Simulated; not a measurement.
# Calculated records

### How settings change the result for glassy 77SiO2-6SrO-3MgO-10CaO-3Fe2O3 (mol %) (89 atoms)

The cell holds 89 atoms: 24 Si, 2 Sr, 1 Mg, 3 Ca, 2 Fe and 57 O. Its edges and angles: a = 10.523 Å, b = 10.523 Å, c = 10.523 Å, α = 90.0°, β = 90.0°, γ = 90.0°. 89 atoms (24 Si, 2 Sr, 1 Mg, 3 Ca, 2 Fe, 57 O) placed at random at 2.58 g/cm^3, melted at 4000 K for 10 ps at fixed volume with the Morse and Coulomb pair potential with partial charges (Pedone, Malavasi, Menziani, Cormack and Segre, J. Phys. Chem. B 110, 11780 (2006)). Quenched from 4000 K to 300 K at 100 K/ps and fixed volume, held 10 ps at zero pressure, then minimised at fixed cell.

* method: Kohn-Sham DFT, PBE, PAW (set soft_2), plane waves (and 5 further levels or steps)
* program: unnamed code
* settings of one run: cutoff 420 eV, 1×1×1 k-mesh, Gaussian occupations, smearing width 0.025 eV, collinear spin, threads 8, repeats 1×1×1, starting moments on Fe, summing to 0 μB
* cost: 8 runs, 9.7 min in all on 8 threads of Intel Xeon Platinum 8488C (Sapphire Rapids), shared host (the runs of this entry)
* notes: The run is spin-polarised, with a total moment of 0.00 μB a cell (absolute 9.97). One k-point samples the zone, so gaps and level spacings can miss the band edges. At 89 atoms the run with support functions medium takes roughly 7.0 times the time of plane waves (whose run also made extra analyses, so the like-for-like ratio is larger), in 26 SCF cycles against 22. Between filled and empty levels lie 0.527 eV (at Γ alone); a semilocal functional tends to put such gaps too low. In a disordered cell it changes from sample to sample, and tail or defect levels can set it. Without a Hubbard term or exact exchange, open shells on Fe are likely too delocalised. Only the Γ point is sampled in the main run, in a cell whose shortest periodic width is 11 Å.
* free energy per atom: -799.0313 eV/atom
* pressure: 5.323 GPa
* r.m.s. force component: 0.9298 eV/Å
* spacing of highest filled and lowest empty level: 0.5266 eV
* wall time of the 8 DFT runs: 9.7 min

Tightening the reference moves its forces by 0.067 % with a cutoff of 600 eV and 0.50 % with the k-mesh 2×2×2, within the tolerance. Of the other numerical variants, support functions medium (0.077 %) stays within 1 % of the reference. Among the changes of functional, dispersion, potentials or spin set against this reference that can be judged, functional RPBE moves the forces most, by 63 meV/Å r.m.s. (6.8 %). Left aside here: hamiltonian.xc = "pbesol" (58 meV/Å).

[Hosts, paths, dates, database ids (printed as entryN), source tags and the programs' standing remarks are cut or masked in the printed files.]
